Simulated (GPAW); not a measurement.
# CdO (Monteponite): what the settings do to the optical spectrum

Aim: to see which settings the spectrum of CdO (Monteponite) depends on, and what each costs.

Method: DFT, LDA, plane-wave PAW (GPAW data sets), scalar-relativistic, RPA, optical limit, in GPAW 26.7.0.

## (1) The starting structure

It takes space group Fm-3m (No. 225, cubic). Conventional cell: a = 4.699 Å, b = 4.699 Å, c = 4.699 Å, α = 90.00°, β = 90.00°, γ = 90.00°. Nearest to Cd lie 6 O at 2.35 Å. Nearest to O lie 6 Cd at 2.35 Å. Farther neighbours and most contacts between anions are not listed.

## (2) Ground state

First the ground state: is it a metal or has it a gap?

This step: DFT, LDA, plane-wave PAW (GPAW data sets), scalar-relativistic, ground state (GPAW 26.7.0).

gs.py reads:

```python
from ase import Atoms
from ase.dft.bandgap import bandgap
from gpaw import GPAW, PW, FermiDirac

atoms = Atoms(['Cd', 'O'],
              cell=[[0.000000000000, 2.349500000000, 2.349500000000],
                    [2.349500000000, 0.000000000000, 2.349500000000],
                    [2.349500000000, 2.349500000000, 0.000000000000]],
              scaled_positions=[[0.000000000000, 0.000000000000, 0.000000000000],
                                [0.500000000000, 0.500000000000, 0.500000000000]],
              pbc=[True, True, True])
atoms.calc = GPAW(mode=PW(500), xc='LDA', kpts={'size': (8, 8, 8), 'gamma': True},
                  occupations=FermiDirac(0.05), maxiter=150, txt='gs.txt')
print('energy (eV)', atoms.get_potential_energy())
print('Fermi level (eV)', atoms.calc.get_fermi_level())
print('valence electrons', atoms.calc.get_number_of_electrons())
print('gap (eV)', bandgap(atoms.calc, output=None)[0])
print('direct gap (eV)', bandgap(atoms.calc, direct=True, output=None)[0])
atoms.calc.write('gs.gpw')
```

The run is started by

```sh
OMP_NUM_THREADS=1 python gs.py
```

Numbers of over 12 decimals in the logs are rounded to 6 here.

Log:

```text
__  _  _
 | _ |_)|_||  |
 |__||  | ||/\| - 26.7.0

Versions:
  Python: 3.12.14
  ASE:    3.29.0
  Numpy:  2.5.5
  Scipy:  1.18.1
  Libxc:  7.0.0

Input parameters:
  mode=PW(ecut=500.0),
  kpts=MonkhorstPack(size=(8, 8, 8), gamma=True),
  maxiter=150,
  occupations=Occupations(name='fermi-dirac', width=0.05, fixmagmom=False),
  xc=XC(name='LDA')

Diagonalizing LCAO Hamiltonian
Converting LCAO to pw mode

[...]
| band index |      eig [eV] | occ [0-2] |
|          0 |       -11.174 |     2.000 |
|        ... |               |           |
|          2 |        -0.585 |     2.000 |
|          3 |        -0.585 |     2.000 |
[...]
|         11 |        22.891 |     0.000 |
|         12 |        22.891 |     0.000 |

No gap
No difference between direct/indirect transitions

--- standard output ---
energy (eV) -9.345559
Fermi level (eV) 6.179914
valence electrons 18.0
gap (eV) 0.0
direct gap (eV) 0.0
[key lines of the parts left out:]
Converged in 8 steps
Free energy:      -9.346014
dipole moment: (-15.387318, -15.387318, -15.387318)  # |e|*Ang
```

Wall time 7.2 s (1 thread of Arm Neoverse V1, shared host); peak memory 0.13 GiB.

This step gave:

```
energy       : -9.346 eV
Fermi energy : 6.180 eV
electrons    : 18
```

There are states at the Fermi level within the smearing, so the occupations stay smeared and the carriers get a Drude term.

## (3) Bands for the response

The response needs many more empty bands than the density does.

This step: DFT, LDA, plane-wave PAW (GPAW data sets), scalar-relativistic, bands at fixed density (GPAW 26.7.0).

nscf.py reads:

```python
from ase.dft.bandgap import bandgap
from gpaw import GPAW, FermiDirac

calc = GPAW('gs.gpw').fixed_density(kpts={'size': (24, 24, 24), 'gamma': True}, nbands=31, convergence={'bands': 25},
                                    occupations=FermiDirac(0.05), txt='nscf.txt')
print('gap (eV)', bandgap(calc, output=None)[0])
print('direct gap (eV)', bandgap(calc, direct=True, output=None)[0])
print('top band over the Fermi level (eV)', min(calc.get_eigenvalues(kpt=k)[24] for k in range(len(calc.get_ibz_k_points()))) - calc.get_fermi_level())
calc.write('full.gpw', mode='all')
```

The run is started by

```sh
OMP_NUM_THREADS=1 python nscf.py
```

Log:

```text
Diagonalizing LCAO Hamiltonian
Converting LCAO to pw mode
convergence criteria:
- Maximum integral of absolute [eigenst]ate change: 4e-08 eV^2 / valence electron
maximum number of iterations: 150

SCF iterations
|iter     |      energy | eigst |  dens |
|iter:   1||             | +3.18 |       |
|iter:   2||             | +1.28 |       |
|iter:   3||             | -0.85 |       |
[...]
|iter:   7||             | -6.29 |       |
|iter:   8||             | -7.17 |       |
|iter:   9||             | -7.69c|       |
SCF steps: 9
  __  _  _
 | _ |_)|_||  |
 |__||  | ||/\| - 26.7.0

Versions:
  Python: 3.12.14
  ASE:    3.29.0
  Numpy:  2.5.5
  Scipy:  1.18.1
  Libxc:  7.0.0

Input parameters:
  mode=PW(ecut=500.0),
  convergence={'bands': 25},
  gpts=array([18, 18, 18]),
  kpts=MonkhorstPack(size=(24, 24, 24), gamma=True),
  maxiter=150,
  nbands=31,
  occupations=Occupations(name='fermi-dirac', width=0.05, fixmagmom=False),
  parallel={},
  xc=XC(name='LDA')

--- standard output ---
gap (eV) 0.0
direct gap (eV) 0.0
top band over the Fermi level (eV) 34.186678
```

Run time: 2.9 min. Hardware: 1 thread; peak memory 0.34 GiB.

## (4) Dielectric function, RPA

Local fields let the induced charge screen the field inside the cell, which as a rule lowers ε, most along directions where the density is uneven.

This step: DFT, LDA, plane-wave PAW (GPAW data sets), scalar-relativistic, RPA, optical limit (GPAW 26.7.0).

df.py reads:

```python
from gpaw.response.df import DielectricFunction

df = DielectricFunction('full.gpw', frequencies={'type': 'nonlinear', 'domega0': 0.03, 'omega2': 8},
                        ecut=50,
                        eta=0.15,
                        nbands=25,
                        rate=0.2,
                        txt='df.txt')
for direction in ['x']:
    df.get_dielectric_function(xc='RPA', direction=direction, filename=f'df_{direction}.csv')
```

The run is started by

```sh
OMP_NUM_THREADS=1 python df.py
```

Log:

```text
Using integrator: PointIntegrator
NonLinearFrequencyDescriptor(from 0.000 to 58.017 eV, 484 points)
Nonperiodic BCs:  [False False False]
Using integrator: PointIntegrator
NonLinearFrequencyDescriptor(from 0.000 to 58.017 eV, 484 points)
Nonperiodic BCs:  [False False False]
Using integrator: PointIntegrator

Calculating chi0 body with:
    Ground state adapter containing:
    Number of spins: 1
    Number of kpoints: 13824
    Number of irreducible kpoints: 413
    Number of completely occupied states: 7
    Number of partially occupied states: 10

[...]
Integral kind: spectral function wings

Calculating drude chi0 with:
    Number of frequency points:484
    Plasma frequency decay rate: 0.2 eV

    Ground state adapter containing:
    Number of spins: 1
    Number of kpoints: 13824
    Number of irreducible kpoints: 413
    Number of completely occupied states: 7
    Number of partially occupied states: 10

Symmetries of q_c:
    Direct symmetries (Uq -> q): 48
    Indirect symmetries (TUq -> q): 0
In total 48 allowed symmetries.

413 groups of equivalent kpoints. 97.012442% reduction.

Integral kind: intraband
Plasma frequency:
[[1.19-0.j 0.  -0.j 0.  -0.j]
 [0.  +0.j 1.19-0.j 0.  -0.j]
 [0.  -0.j 0.  +0.j 1.19-0.j]]
```

It took 36 s on 1 thread; peak memory 0.25 GiB.

Read-outs, printed or worked out from the files:

```
main peak of the optical conductivity above 1 eV, first axis : 12.71 eV
```

The Im ε, E ∥ x has structure finer than the step of the table below, so its rows give means over 1 eV, whole bins alone (the curve runs from 0.619 to 19.9 eV). Peaks (eV: height): 4.2: 4.99, 6.3: 5.54, 8.3: 3.81, 11.6: 4.03.

Im ε, E ∥ x against photon energy; means over each step:

```tsv
photon energy (eV)	Im ε, E ∥ x
2	2.60
3	3.71
4	4.54
5	3.86
6	4.33
7	3.50
8	3.41
9	2.95
10	2.28
11	2.89
12	3.67
13	3.12
14	1.92
15	1.31
16	1.03
17	0.862
18	0.988
19	0.918
```

## (5) Broadening, 0.5 eV

Only the lines' width or shape changes, not the transitions.

Edit df.py of step 4 so:

```diff
@@ -4,3 +4,3 @@
                         ecut=50,
-                        eta=0.15,
+                        eta=0.5,
                         nbands=25,
```

The run is started by

```sh
OMP_NUM_THREADS=1 python df.py
```

Log:

```text
Using integrator: PointIntegrator
NonLinearFrequencyDescriptor(from 0.000 to 58.017 eV, 484 points)
Nonperiodic BCs:  [False False False]
Using integrator: PointIntegrator
NonLinearFrequencyDescriptor(from 0.000 to 58.017 eV, 484 points)
Nonperiodic BCs:  [False False False]
Using integrator: PointIntegrator

Calculating chi0 body with:
    Ground state adapter containing:
    Number of spins: 1
    Number of kpoints: 13824
    Number of irreducible kpoints: 413
    Number of completely occupied states: 7
    Number of partially occupied states: 10

[...]
Integral kind: spectral function wings

Calculating drude chi0 with:
    Number of frequency points:484
    Plasma frequency decay rate: 0.2 eV

    Ground state adapter containing:
    Number of spins: 1
    Number of kpoints: 13824
    Number of irreducible kpoints: 413
    Number of completely occupied states: 7
    Number of partially occupied states: 10

Symmetries of q_c:
    Direct symmetries (Uq -> q): 48
    Indirect symmetries (TUq -> q): 0
In total 48 allowed symmetries.

413 groups of equivalent kpoints. 97.012442% reduction.

Integral kind: intraband
Plasma frequency:
[[1.19-0.j 0.  -0.j 0.  -0.j]
 [0.  +0.j 1.19-0.j 0.  -0.j]
 [0.  -0.j 0.  +0.j 1.19-0.j]]
```

Wall time 37 s (1 thread); peak memory 0.25 GiB.

This step gave:

```
main peak of the optical conductivity above 1 eV, first axis : 12.50 eV
```

The runs together. The Im ε by photon energy; read off at these points:

```tsv
photon energy (eV)	base run	broadening, 0.5 eV
1.00	0.753	1.11
1.50	1.45	1.50
2.00	2.86	2.30
2.50	3.38	2.89
3.00	3.75	3.33
3.50	4.12	3.69
4.00	4.46	4.01
4.20	4.99	4.08
4.50	4.69	4.03
5.00	3.76	3.70
5.50	3.35	3.54
6.00	4.14	3.91
6.28	5.54	4.13
6.50	4.90	4.04
7.00	3.22	3.42
7.50	2.90	3.12
8.00	3.41	3.24
8.27	3.81	3.30
8.50	3.67	3.25
9.00	3.04	2.88
9.50	2.14	2.47
10.00	2.17	2.41
10.50	2.68	2.58
11.00	2.56	2.79
11.50	3.98	3.24
11.79	3.78	3.31
12.00	3.64	3.29
12.50	3.50	3.17
13.00	3.12	2.85
13.50	2.27	2.32
14.00	1.87	1.94
14.50	1.61	1.66
15.00	1.28	1.39
15.50	1.10	1.21
16.00	1.03	1.10
16.50	0.953	1.01
17.00	0.850	0.939
17.50	0.836	0.924
18.00	1.04	0.977
18.50	1.05	0.978
19.00	0.935	0.891
19.50	0.712	0.758
```

The conductivity's main peak above 1 eV goes from 12.7 to 12.5 eV, at about the same cost with the bands' step included (this step alone took 37 s, against 36 s).

## (6) A changed input

In this try the input is made faulty on purpose, to show what that does.

Edit df.py of step 5 so:

```diff
@@ -3,4 +3,4 @@
 df = DielectricFunction('full.gpw', frequencies={'type': 'nonlinear', 'domega0': 0.03, 'omega2': 8},
-                        ecut=50,
-                        eta=0.5,
+                        ecut=1,
+                        eta=0.15,
                         nbands=25,
```

The run is started by

```sh
OMP_NUM_THREADS=1 python df.py
```

Log:

```text
Using integrator: PointIntegrator
NonLinearFrequencyDescriptor(from 0.000 to 58.017 eV, 484 points)
Nonperiodic BCs:  [False False False]
Using integrator: PointIntegrator
NonLinearFrequencyDescriptor(from 0.000 to 58.017 eV, 484 points)
Nonperiodic BCs:  [False False False]
Using integrator: PointIntegrator

Calculating chi0 body with:
    Ground state adapter containing:
    Number of spins: 1
    Number of kpoints: 13824
    Number of irreducible kpoints: 413
    Number of completely occupied states: 7
    Number of partially occupied states: 10

    Linear response parametrization:
    q_c: [0.0, 0.0, 0.0]
    Number of frequency points: 484
    Planewave cutoff: 1.0
    Number of bands: 25
    Number of planewaves: 1
    Broadening (eta): 0.15

Integrating chi0 body.

Symmetries of q_c:
    Direct symmetries (Uq -> q): 48
    Indirect symmetries (TUq -> q): 0
In total 48 allowed symmetries.

413 groups of equivalent kpoints. 97.012442% reduction.

Integral kind: spectral function

Calculating chi0 optical extensions with:
    Ground state adapter containing:
    Number of spins: 1
    Number of kpoints: 13824
    Number of irreducible kpoints: 413
    Number of completely occupied states: 7
    Number of partially occupied states: 10

    Linear response parametrization:
    Number of frequency points: 484
    Planewave cutoff: 1.0
    Number of bands: 25
    Number of planewaves: 1
    Broadening (eta): 0.15
Integrating chi0 head and wings.

Symmetries of q_c:
    Direct symmetries (Uq -> q): 48
    Indirect symmetries (TUq -> q): 0
In total 48 allowed symmetries.

413 groups of equivalent kpoints. 97.012442% reduction.

Integral kind: spectral function wings

Calculating drude chi0 with:
    Number of frequency points:484
    Plasma frequency decay rate: 0.2 eV

    Ground state adapter containing:
    Number of spins: 1
    Number of kpoints: 13824
    Number of irreducible kpoints: 413
    Number of completely occupied states: 7
    Number of partially occupied states: 10

Symmetries of q_c:
    Direct symmetries (Uq -> q): 48
    Indirect symmetries (TUq -> q): 0
In total 48 allowed symmetries.

413 groups of equivalent kpoints. 97.012442% reduction.

Integral kind: intraband
Plasma frequency:
[[1.19-0.j 0.  -0.j 0.  -0.j]
 [0.  +0.j 1.19-0.j 0.  -0.j]
 [0.  -0.j 0.  +0.j 1.19-0.j]]
```

Run time: 36 s. Hardware: 1 thread; peak memory 0.25 GiB.

The run finished. A setting was moved off its sound value on purpose, so it serves as a test and not as the result.

The fault put into the input: a local-field cutoff so low that hardly any G vector is left.

The base run's input doesn't have this fault.

The conductivity's main peak above 1 eV, at 12.7 eV before, now lies at 11.5 eV, at about the same cost with the bands' step included (this step alone took 36 s, against 36 s).

The runs together. The Im ε by photon energy; read off at these points:

```tsv
photon energy (eV)	sound run	this run
1.00	0.753	0.752
1.50	1.45	1.44
2.00	2.86	2.82
2.50	3.38	3.33
3.00	3.75	3.68
3.50	4.12	4.05
4.00	4.46	4.40
4.20	4.99	4.94
4.50	4.69	4.65
5.00	3.76	3.77
5.50	3.35	3.43
6.00	4.14	4.46
6.23	5.53	5.88
6.28	5.54	5.84
6.50	4.90	5.04
7.00	3.22	3.30
7.50	2.90	3.09
8.00	3.41	3.71
8.27	3.81	4.04
8.50	3.67	3.80
9.00	3.04	3.04
9.50	2.14	2.27
10.00	2.17	2.40
10.50	2.68	3.06
11.00	2.56	3.01
11.50	3.98	4.59
12.00	3.64	3.84
12.50	3.50	3.56
13.00	3.12	2.99
13.50	2.27	2.21
14.00	1.87	1.90
14.50	1.61	1.63
15.00	1.28	1.31
15.50	1.10	1.14
16.00	1.03	1.11
16.50	0.953	1.05
17.00	0.850	0.942
17.50	0.836	0.958
18.00	1.04	1.24
18.50	1.05	1.12
19.00	0.935	0.932
19.50	0.712	0.703
```

## (7) Carrier damping, 0.01 eV

The Drude term's damping is changed.

df.py reads:

```python
from gpaw.response.df import DielectricFunction

df = DielectricFunction('full.gpw', frequencies={'type': 'nonlinear', 'domega0': 0.03, 'omega2': 8},
                        ecut=50,
                        eta=0.15,
                        nbands=25,
                        rate=0.01,
                        txt='df.txt')
for direction in ['x']:
    df.get_dielectric_function(xc='RPA', direction=direction, filename=f'df_{direction}.csv')
```

The run is started by

```sh
OMP_NUM_THREADS=1 python df.py
```

Log:

```text
Using integrator: PointIntegrator
NonLinearFrequencyDescriptor(from 0.000 to 58.017 eV, 484 points)
Nonperiodic BCs:  [False False False]
Using integrator: PointIntegrator
NonLinearFrequencyDescriptor(from 0.000 to 58.017 eV, 484 points)
Nonperiodic BCs:  [False False False]
Using integrator: PointIntegrator

Calculating chi0 body with:
    Ground state adapter containing:
    Number of spins: 1
    Number of kpoints: 13824
    Number of irreducible kpoints: 413
    Number of completely occupied states: 7
    Number of partially occupied states: 10

[...]
Integral kind: spectral function wings

Calculating drude chi0 with:
    Number of frequency points:484
    Plasma frequency decay rate: 0.01 eV

    Ground state adapter containing:
    Number of spins: 1
    Number of kpoints: 13824
    Number of irreducible kpoints: 413
    Number of completely occupied states: 7
    Number of partially occupied states: 10

Symmetries of q_c:
    Direct symmetries (Uq -> q): 48
    Indirect symmetries (TUq -> q): 0
In total 48 allowed symmetries.

413 groups of equivalent kpoints. 97.012442% reduction.

Integral kind: intraband
Plasma frequency:
[[1.19-0.j 0.  -0.j 0.  -0.j]
 [0.  +0.j 1.19-0.j 0.  -0.j]
 [0.  -0.j 0.  +0.j 1.19-0.j]]
```

Run time: 37 s. Hardware: 1 thread; peak memory 0.25 GiB.

Numbers from this step:

| Item | Value |
| --- | --- |
| main peak of the optical conductivity above 1 eV, first axis | 12.71 eV |

The Im ε has structure finer than the step of the table below, so its rows give means over 1 eV, whole bins alone (the curve runs from 0.619 to 19.9 eV). Peaks (eV: height): base run 4.2: 4.99, 6.3: 5.54, 8.3: 3.81, 11.6: 4.03; carrier damping, 0.01 eV 4.2: 4.98, 6.3: 5.54, 8.3: 3.81, 11.6: 4.03.

The runs together. Table of Im ε by photon energy; means over each step:

```tsv
photon energy (eV)	base run	carrier damping, 0.01 eV
2	2.60	2.53
3	3.71	3.69
4	4.54	4.53
5	3.86	3.86
6	4.33	4.32
7	3.50	3.50
8	3.41	3.41
9	2.95	2.95
10	2.28	2.28
11	2.89	2.89
12	3.67	3.67
13	3.12	3.12
14	1.92	1.92
15	1.31	1.31
16	1.03	1.03
17	0.862	0.862
18	0.988	0.988
19	0.918	0.918
```

The conductivity's main peak above 1 eV stays at 12.7 eV, at about the same cost with the bands' step included (this step alone took 37 s, against 36 s).

## (8) Cost and result

Missteps, static runs and runs along another axis are left out of this table.

Times include the step that made the bands; memory is that of the last step alone.

Times are for 1 thread of Arm Neoverse V1, shared host. Results by setting:

```tsv
no.	run	main peak of the optical conductivity above 1 eV, first axis (eV)	time	memory (GiB)
1	dielectric function, RPA	12.71	3.5 min	0.25
2	broadening, 0.5 eV	12.50	3.5 min	0.25
3	carrier damping, 0.01 eV	12.71	3.6 min	0.25
```

## (9) Results

```json
{
  "main peak of the optical conductivity above 1 eV, first axis": "12.7 eV"
}
```

What this shows: The conductivity's main peak above 1 eV, missteps apart, moves most in “broadening, 0.5 eV” (-2 %). It changes by under 1 % in “carrier damping, 0.01 eV”. The carriers' damping of 0.2 eV is typed, not computed; it shapes the response at the lowest energies. The sum runs over mesh points, so small or evenly spaced maxima can still be ripples of the mesh. In this version of GPAW the matrix elements of the optical limit are incomplete, which can lower ε − 1 by up to a tenth where first-row anions or d states rule, and shift it by more in d metals. GPAW's carrier term has the form −ωp²/(ω + i·rate)², which damps like twice the rate and fails at low energy, so the curves leave the lowest energies out.

[Machine, clock and banner lines and Python warnings are left out of the logs.]

[Logs are printed without paths, hosts, clocks, repeated set-up lines and the standing remarks that a program may print on its own settings, such as how far it seeks lower states.]

[Hosts, paths, dates, database ids (printed as entryN), source tags and the programs' standing remarks are cut or masked in the printed files.]
